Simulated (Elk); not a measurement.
# Does RbCrBr3 carry moments in Elk?, part 2 of 2

Aim: find out whether RbCrBr3 carries moments when they start parallel, and what they gain.

Elk 11.2.3 (patched build); PBE with U = 4.40 eV, J = 0.90 eV on Cr d; all-electron APW+lo, Dirac cores, scalar-relativistic bands.

So far. Step 2 (Run 1 (ferro +)): After 22 cycles the largest moment stands at 3.42 μB.

## (3) Start 2: no spin polarisation

This run holds no moments, which gives a state to set the others against.

elk.in

```
tasks
  0

xctype
  20

rgkmax
  7.0

nempty
  12

swidth
  0.005

epsengy
  1e-05

maxscl
  100

lmaxi
  2

mixtype
  3

mixsdb
  8

sppath
  './'

avec
  8.62668290687 0.00000000000 0.00000000000
  0.00000000000 8.62668290687 0.00000000000
  0.00000000000 0.00000000000 9.69516807280

atoms
  3
  'Rb.in'
  1
  0.5000000000 0.5000000000 0.5000000000   0.000000 0.000000 0.000000
  'Cr.in'
  1
  0.0000000000 0.0000000000 0.0000000000   0.000000 0.000000 0.000000
  'Br.in'
  3
  0.0000000000 0.0000000000 0.5000000000   0.000000 0.000000 0.000000
  0.0000000000 0.5000000000 0.0000000000   0.000000 0.000000 0.000000
  0.5000000000 0.0000000000 0.0000000000   0.000000 0.000000 0.000000

ngridk
  4 4 4

dft+u
  1 1
  2 2 0.161697 0.033074
```

Command:

```bash
$ OMP_NUM_THREADS=4 elk
```

Numbers of over 12 decimals in the logs are rounded to 6 here.

What it wrote:

```text
Warning(gndstate): core states of species 3 leak from the muffin-tin :   0.1544023467E-03
Warning(gndstate): forces or DFT+U at lmaxo under 8 : 6
  [figures from our tests cut]: type lmaxo 8 and lmaxapw 10

--- INFO.OUT ---
┌─────────────────────────┐
│ Elk code version 11.2.3 │
└─────────────────────────┘

All units are atomic (Hartree, Bohr, etc.)

┌─────────────────────────────────────────────────┐
│ Ground-state run starting from atomic densities │
└─────────────────────────────────────────────────┘

Lattice vectors :
   8.626682907       0.000000000       0.000000000
   0.000000000       8.626682907       0.000000000
   0.000000000       0.000000000       9.695168073

Species : 1 (Rb)
 parameters loaded from : Rb.in
 name : rubidium
 nuclear charge    :   -37.00000000
 electronic charge :    37.00000000
 atomic mass :    155798.2686
 muffin-tin radius :    2.600000000
 number of radial points in muffin-tin :   1193
 inner part over the whole radius :   0.9947532429E-02
 number on inner part of muffin-tin    :    847
 approximate nuclear radius :   0.7999050501E-04
 number of mesh points to nuclear radius :    413
 atomic positions (lattice), magnetic fields (Cartesian) :
  1 :   0.00000000  0.00000000  0.00000000    0.00000000  0.00000000  0.00000000

Species : 2 (Cr)
 parameters loaded from : Cr.in
 name : chromium
 nuclear charge    :   -24.00000000
 electronic charge :    24.00000000
 atomic mass :    94783.09202
 muffin-tin radius :    2.131670727
 number of radial points in muffin-tin :    993
 inner part over the whole radius :   0.9896835194E-02
 number on inner part of muffin-tin    :    697
 approximate nuclear radius :   0.6987106690E-04
 number of mesh points to nuclear radius :    331
 atomic positions (lattice), magnetic fields (Cartesian) :
  1 :   0.50000000  0.50000000  0.50000000    0.00000000  0.00000000  0.00000000

Species : 3 (Br)
 parameters loaded from : Br.in
 name : bromine
 nuclear charge    :   -35.00000000
 electronic charge :    35.00000000
 atomic mass :    145656.0816
 muffin-tin radius :    2.131670727
 number of radial points in muffin-tin :    993
 inner part over the whole radius :   0.9964795902E-02
 number on inner part of muffin-tin    :    701
 approximate nuclear radius :   0.7858070945E-04
 number of mesh points to nuclear radius :    346
 atomic positions (lattice), magnetic fields (Cartesian) :
  1 :   0.50000000  0.50000000  0.00000000    0.00000000  0.00000000  0.00000000
  2 :   0.50000000  0.00000000  0.50000000    0.00000000  0.00000000  0.00000000
  3 :   0.00000000  0.50000000  0.50000000    0.00000000  0.00000000  0.00000000

Total number of atoms per unit cell :    5
Total muffin-tin volume :    235.9186057
 ratio of muffin-tin to unit cell volume :   0.3269784877

Spin treatment :
 spin-unpolarised

Number of Bravais lattice symmetries :   16
Number of crystal symmetries         :   16
Crystal has inversion symmetry
Real symmetric eigensolver will be used

k-point grid :      4     4     4
k-point offset :    0.000000000       0.000000000       0.000000000
k-point set is reduced with full crystal symmetry group
Total number of k-points :       18

Muffin-tin radius times maximum |G+k| :    7.000000000
 using average radius
Maximum |G+k| for APW functions       :    3.145591574
Maximum (1/2)|G+k|²                   :    4.947373176
Maximum |G| for potential and density :    12.00000000
Constant for pseudocharge density :    8
 order of it for each species :   15  15  15
 order of it for pair densities of each species (exact exchange by exxq0 0: 15) :   13   9   9
Radial integration step length :    1

G-vector grid sizes :     35    35    40
Number of G-vectors :    21049

Maximum angular momentum used for
 APW functions            :    8
 outer part of muffin-tin :    6
 inner part of muffin-tin :    2

Number of empty states         :     60
Total number of valence states :     98
Total number of core states    :     92

Third-order local-orbitals added for an l without core states : T
Total number of local-orbitals :     91

Exchange-correlation functional :     20     0     0
 Perdew-Burke-Ernzerhof, Phys. Rev. Lett. 77, 3865 (1996)
 gradient requirement :    1
 generalised gradient approximation (GGA)

DFT+U calculation
 fully localised limit (FLL)
 see Phys. Rev. B 52, R5467 (1995)
 species : 2 (Cr), l = 2, U =   0.16169700, J =   0.03307400

Smearing type :    3
 Fermi-Dirac
Smearing width :   0.5000000000E-02
Effective electronic temperature (K) :    1578.875124

Mixing type :    3
 Broyden mixing, J. Phys. A: Math. Gen. 17, L317 (1984)

Kohn-Sham potential initialised from atomic data

┌──────────────────────────────┐
│ Self-consistent loop started │
└──────────────────────────────┘

┌─────────────────┐
│ Loop number : 1 │
└─────────────────┘

Energies :
 Fermi                       :     0.189595
 sum of occupied eigenvalues :     -6909.5888076448
 electron kinetic            :      12144.195299342
 core electron kinetic       :      11299.900853464
 Coulomb                     :     -23571.473527561
 Coulomb potential           :     -18486.587380416
 nuclear-nuclear             :     -1483.1073146136
 electron-nuclear            :     -25718.277420074
 Hartree                     :      3629.9112071266
 Madelung                    :     -14328.179837352
 xc potential                :     -567.19672656993
 exchange                    :     -418.34244640185
 correlation                 :     -8.131344
 DFT+U                       :     0.81726020557331E-01
 electron entropic           :    -0.10432094752174E-01
 total energy                :     -11853.680725138

Density of states at Fermi energy :    127.9294894
 (states/Hartree/unit cell)

Estimated indirect band gap :   0.1454232860E-02
 from k-point 3 to k-point 13
Estimated direct band gap   :   0.6072799129E-02
 at k-point 16

Charges :
 core                        :    92.00000000
 valence                     :    74.00000000
 interstitial                :    10.28689092
 muffin-tins (core leakage)
  species : 1 (Rb)
   atom 1                    :    35.41393663     (  0.9330874994E-04)
  species : 2 (Cr)
   atom 1                    :    21.68953910     ( -0.2161600108E-06)
  species : 3 (Br)
   atom 1                    :    32.81670375     (  0.1532943773E-03)
   atom 2                    :    32.89646480     (  0.1545386291E-03)
   atom 3                    :    32.89646480     (  0.1545386291E-03)
 total in muffin-tins        :    155.7131091
 total calculated charge     :    165.9990081
 total charge                :    166.0000000
 error                       :   0.9919152388E-03

[... earlier loops left out ...]

┌──────────────────┐
│ Loop number : 24 │
└──────────────────┘

Energies :
 Fermi                       :     0.266953
 sum of occupied eigenvalues :     -6888.5955093511
 electron kinetic            :      12148.503499503
 core electron kinetic       :      11298.328694410
 Coulomb                     :     -23573.928705358
 Coulomb potential           :     -18481.532105339
 nuclear-nuclear             :     -1483.1073146136
 electron-nuclear            :     -25728.112786205
 Hartree                     :      3637.2913954603
 Madelung                    :     -14333.162652689
 xc potential                :     -555.56690351542
 exchange                    :     -418.79227918807
 correlation                 :     -8.128198
 DFT+U                       :     0.127446
 electron entropic           :    -0.82933704741670E-02
 total energy                :     -11852.226529996

Density of states at Fermi energy :    93.28464475
 (states/Hartree/unit cell)

Estimated indirect band gap :   0.1355960791E-01
 from k-point 16 to k-point 15
Estimated direct band gap   :   0.1635112276E-01
 at k-point 17

Charges :
 core                        :    92.00000000
 valence                     :    74.00000000
 interstitial                :    9.850372464
 muffin-tins (core leakage)
  species : 1 (Rb)
   atom 1                    :    35.45380550     (  0.9334863133E-04)
  species : 2 (Cr)
   atom 1                    :    22.26992821     ( -0.2161790444E-06)
  species : 3 (Br)
   atom 1                    :    32.76728373     (  0.1534856374E-03)
   atom 2                    :    32.82930504     (  0.1544023467E-03)
   atom 3                    :    32.82930504     (  0.1544023467E-03)
 total in muffin-tins        :    156.1496275
 total calculated charge     :    165.9990267
 total charge                :    166.0000000
 error                       :   0.9732761860E-03

┌──────────────────────────────┐
│ Self-consistent loop stopped │
└──────────────────────────────┘

Warning : core states of species 3 leak from the muffin-tin :   0.1544023467E-03

Warning : forces or DFT+U at lmaxo under 8 : 6

Wrote STATE.OUT
```

Run time: 61 s. Hardware: 4 threads of Arm Neoverse V2, shared host; peak memory 0.37 GiB.

This step gave:

```
density of states at the Fermi level : 3.428 states/eV/cell
final state                          : non-magnetic (no spin polarisation)
```

It lies 2577 meV a seeded atom over the first start.

## (4) Ranking

These are free energies at a smearing of 0.136 eV, so its entropy term is in the differences. They are divided by the number of seeded atoms, so that cells of unlike size compare.

Orders:

```csv
start,final state,typed order kept,energy over the lowest (meV a seeded atom),largest sphere moment (μB),net moment (μB a primitive cell),DOS at the Fermi level (states/eV a primitive cell),mesh matched,CPU time (s)
ferro +,ferromagnetic,yes,0,3.418,4,0.4162,yes,618.7
no spin polarisation,non-magnetic,-,2577,0,0,3.428,yes,216.9
```

## (5) Orbital moments

Orbital moments arise only with spin–orbit coupling, and measured moments hold them.

The run goes on from the saved lowest state, with the moments along the z axis of the cell.

elk.in, as its differences from that of step 3:

```diff
@@ -1,3 +1,4 @@
 tasks
-  0
+  1
+  15
 
@@ -15,2 +16,5 @@
 
+reducebf
+  0.6
+
 epsengy
@@ -22,3 +26,3 @@
 lmaxi
-  2
+  3
 
@@ -29,2 +33,11 @@
   8
+
+spinpol
+  .true.
+
+spinorb
+  .true.
+
+cmagz
+  .true.
 
@@ -45,3 +58,3 @@
   1
-  0.0000000000 0.0000000000 0.0000000000   0.000000 0.000000 0.000000
+  0.0000000000 0.0000000000 0.0000000000   0.000000 0.000000 -0.000225
   'Br.in'
```

Command:

```bash
$ OMP_NUM_THREADS=4 elk
```

What it wrote:

```text
Warning(gndstate): core states of species 3 leak from the muffin-tin :   0.1550128422E-03
Warning(gndstate): forces or DFT+U at lmaxo under 8 : 6
  [figures from our tests cut]: type lmaxo 8 and lmaxapw 10
Warning(chksvso): spin-orbit splittings by the second variation are low [figures from our tests cut]: local-orbitals by j (lorbdm 7 and 8, zora) mend levels alone

--- INFO.OUT ---
┌─────────────────────────┐
│ Elk code version 11.2.3 │
└─────────────────────────┘

All units are atomic (Hartree, Bohr, etc.)

┌──────────────────────────────────────────┐
│ Ground-state run resuming from STATE.OUT │
└──────────────────────────────────────────┘

Lattice vectors :
   8.626682907       0.000000000       0.000000000
   0.000000000       8.626682907       0.000000000
   0.000000000       0.000000000       9.695168073

Species : 1 (Rb)
 parameters loaded from : Rb.in
 name : rubidium
 nuclear charge    :   -37.00000000
 electronic charge :    37.00000000
 atomic mass :    155798.2686
 muffin-tin radius :    2.600000000
 number of radial points in muffin-tin :   1193
 inner part over the whole radius :   0.9947532429E-02
 number on inner part of muffin-tin    :    847
 approximate nuclear radius :   0.7999050501E-04
 number of mesh points to nuclear radius :    413
 atomic positions (lattice), magnetic fields (Cartesian) :
  1 :   0.00000000  0.00000000  0.00000000    0.00000000  0.00000000  0.00000000

Species : 2 (Cr)
 parameters loaded from : Cr.in
 name : chromium
 nuclear charge    :   -24.00000000
 electronic charge :    24.00000000
 atomic mass :    94783.09202
 muffin-tin radius :    2.131670727
 number of radial points in muffin-tin :    993
 inner part over the whole radius :   0.9896835194E-02
 number on inner part of muffin-tin    :    697
 approximate nuclear radius :   0.6987106690E-04
 number of mesh points to nuclear radius :    331
 atomic positions (lattice), magnetic fields (Cartesian) :
  1 :   0.50000000  0.50000000  0.50000000    0.00000000  0.00000000  0.00000000

Species : 3 (Br)
 parameters loaded from : Br.in
 name : bromine
 nuclear charge    :   -35.00000000
 electronic charge :    35.00000000
 atomic mass :    145656.0816
 muffin-tin radius :    2.131670727
 number of radial points in muffin-tin :    993
 inner part over the whole radius :   0.9964795902E-02
 number on inner part of muffin-tin    :    701
 approximate nuclear radius :   0.7858070945E-04
 number of mesh points to nuclear radius :    346
 atomic positions (lattice), magnetic fields (Cartesian) :
  1 :   0.50000000  0.50000000  0.00000000    0.00000000  0.00000000  0.00000000
  2 :   0.50000000  0.00000000  0.50000000    0.00000000  0.00000000  0.00000000
  3 :   0.00000000  0.50000000  0.50000000    0.00000000  0.00000000  0.00000000

Total number of atoms per unit cell :    5
Total muffin-tin volume :    235.9186057
 ratio of muffin-tin to unit cell volume :   0.3269784877

Spin treatment :
 spin-polarised
 spin-orbit coupling
 global magnetic field (Cartesian) :    0.000000000       0.000000000       0.000000000
 collinear magnetisation in z-direction

Number of Bravais lattice symmetries :   16
Number of crystal symmetries         :    8
Crystal has inversion symmetry
Real symmetric eigensolver will be used

k-point grid :      4     4     4
k-point offset :    0.000000000       0.000000000       0.000000000
k-point set is reduced with full crystal symmetry group
Total number of k-points :       18

Muffin-tin radius times maximum |G+k| :    7.000000000
 using average radius
Maximum |G+k| for APW functions       :    3.145591574
Maximum (1/2)|G+k|²                   :    4.947373176
Maximum |G| for potential and density :    12.00000000
Constant for pseudocharge density :    8
 order of it for each species :   15  15  15
 order of it for pair densities of each species (exact exchange by exxq0 0: 15) :   13   9   9
Radial integration step length :    1

G-vector grid sizes :     35    35    40
Number of G-vectors :    21049

Maximum angular momentum used for
 APW functions            :    8
 outer part of muffin-tin :    6
 inner part of muffin-tin :    3

Number of empty states         :     60
Total number of valence states :    196
Total number of core states    :     92

Third-order local-orbitals added for an l without core states : T
Total number of local-orbitals :     91

Exchange-correlation functional :     20     0     0
 Perdew-Burke-Ernzerhof, Phys. Rev. Lett. 77, 3865 (1996)
 gradient requirement :    1
 generalised gradient approximation (GGA)

DFT+U calculation
 fully localised limit (FLL)
 see Phys. Rev. B 52, R5467 (1995)
 species : 2 (Cr), l = 2, U =   0.16169700, J =   0.03307400

Smearing type :    3
 Fermi-Dirac
Smearing width :   0.5000000000E-02
Effective electronic temperature (K) :    1578.875124

Mixing type :    3
 Broyden mixing, J. Phys. A: Math. Gen. 17, L317 (1984)

Potential read in from STATE.OUT

┌──────────────────────────────┐
│ Self-consistent loop started │
└──────────────────────────────┘

[... earlier loops left out ...]

┌──────────────────┐
│ Loop number : 15 │
└──────────────────┘

Energies :
 Fermi                       :     0.287454
 sum of occupied eigenvalues :     -6887.4539397841
 electron kinetic            :      12148.991668461
 core electron kinetic       :      11298.288930002
 Coulomb                     :     -23574.394511587
 Coulomb potential           :     -18480.629496494
 nuclear-nuclear             :     -1483.1073146136
 electron-nuclear            :     -25729.977981020
 Hartree                     :      3638.6907840468
 Madelung                    :     -14334.079763340
 xc potential                :     -555.56987126506
 xc effective B-field        :    -0.246240
 external B-field            :      0.000000
 exchange                    :     -418.99270577618
 correlation                 :     -8.113202
 DFT+U                       :     0.185661
 electron entropic           :    -0.99755810641799E-03
 total energy                :     -11852.324088343
 (external B-field energy excluded from total)

Density of states at Fermi energy :    11.34856935
 (states/Hartree/unit cell)

Estimated indirect band gap :   0.1080412408E-01
 from k-point 2 to k-point 3
Estimated direct band gap   :   0.4252567131E-01
 at k-point 8

Charges :
 core                        :    92.00000000
 valence                     :    74.00000000
 interstitial                :    9.729795396
 muffin-tins (core leakage)
  species : 1 (Rb)
   atom 1                    :    35.45471013     (  0.9337753437E-04)
  species : 2 (Cr)
   atom 1                    :    22.31687628     ( -0.2161685746E-06)
  species : 3 (Br)
   atom 1                    :    32.77788542     (  0.1537324607E-03)
   atom 2                    :    32.86036639     (  0.1550128422E-03)
   atom 3                    :    32.86036639     (  0.1550128422E-03)
 total in muffin-tins        :    156.2702046
 total calculated charge     :    165.9993066
 total charge                :    166.0000000
 error                       :   0.6934302149E-03

Moments :
 interstitial                :   0.5126030980
 muffin-tins
  species : 1 (Rb)
   atom 1                    :   0.4010450463E-02
  species : 2 (Cr)
   atom 1                    :    3.417229651
  species : 3 (Br)
   atom 1                    :   0.1291315256E-01
   atom 2                    :   0.2587655507E-01
   atom 3                    :   0.2587655507E-01
 total in muffin-tins        :    3.485906365
 total moment                :    3.998509463

┌──────────────────────────────┐
│ Self-consistent loop stopped │
└──────────────────────────────┘

Warning : core states of species 3 leak from the muffin-tin :   0.1550128422E-03

Warning : forces or DFT+U at lmaxo under 8 : 6

Wrote STATE.OUT
```

Elapsed: 3.5 min, on 4 threads; peak memory 0.56 GiB.

Spin moment in the muffin-tin sphere by atom:

```csv
atom,spin moment in the muffin-tin sphere (μB)
Rb1,0.00
Cr2,3.42
Br3,0.01
Br4,0.03
Br5,0.03
```

Read from the output:

| Property | Result |
| --- | --- |
| density of states at the Fermi level | 0.4171 states/eV/cell |
| moment between the spheres | 0.5126 μB |
| magnetization | 3.999 μB |
| final state | ferromagnetic |

Orbital moment <L> in the sphere by atom:

```csv
atom,x (μB),y (μB),z (μB),size
Rb1,0.0000,0.0000,-0.0001,0.0001
Cr2,0.0000,0.0000,0.0056,0.0056
Br3,0.0000,0.0000,0.0006,0.0006
Br4,0.0000,0.0000,-0.0015,0.0015
Br5,0.0000,0.0000,-0.0015,0.0015
```

## (6) What came out

- lower run: with moments
- largest site moment: 3.42 μB
- run without spin seeds, over the lowest: 2577 meV a seeded atom
- with spin–orbit coupling: largest spin moment and its orbital moment: 3.42 and 0.00557 μB

The crystal holds moments, up to 3.42 μB, and gains 2577 meV a seeded atom by them. Under a U a spinless open shell is left with part-filled orbitals, which the U penalises, so its energy is no clean measure of what the moments gain. The orbital moment is almost quenched. No antiferromagnetic order was tried, so the session says nothing on how the moments order. With a GGA and lmaxo under 10 this build's totals carry angular errors that reach some ten meV an atom in oxides, so smaller differences are in doubt.

[Logs and program files are shortened in this print: banners, set-up blocks, solver, clock and traceback lines can be left out without a mark of their own.]

[Logs are printed without paths, hosts, clocks, repeated set-up lines and the standing remarks that a program may print on its own settings, such as how far it seeks lower states.]

[Hosts, paths, dates, database ids (printed as entryN), source tags and the programs' standing remarks are cut or masked in the printed files.]

[Where a cell is said to come from a database of computed structures, the database is the Materials Project.]
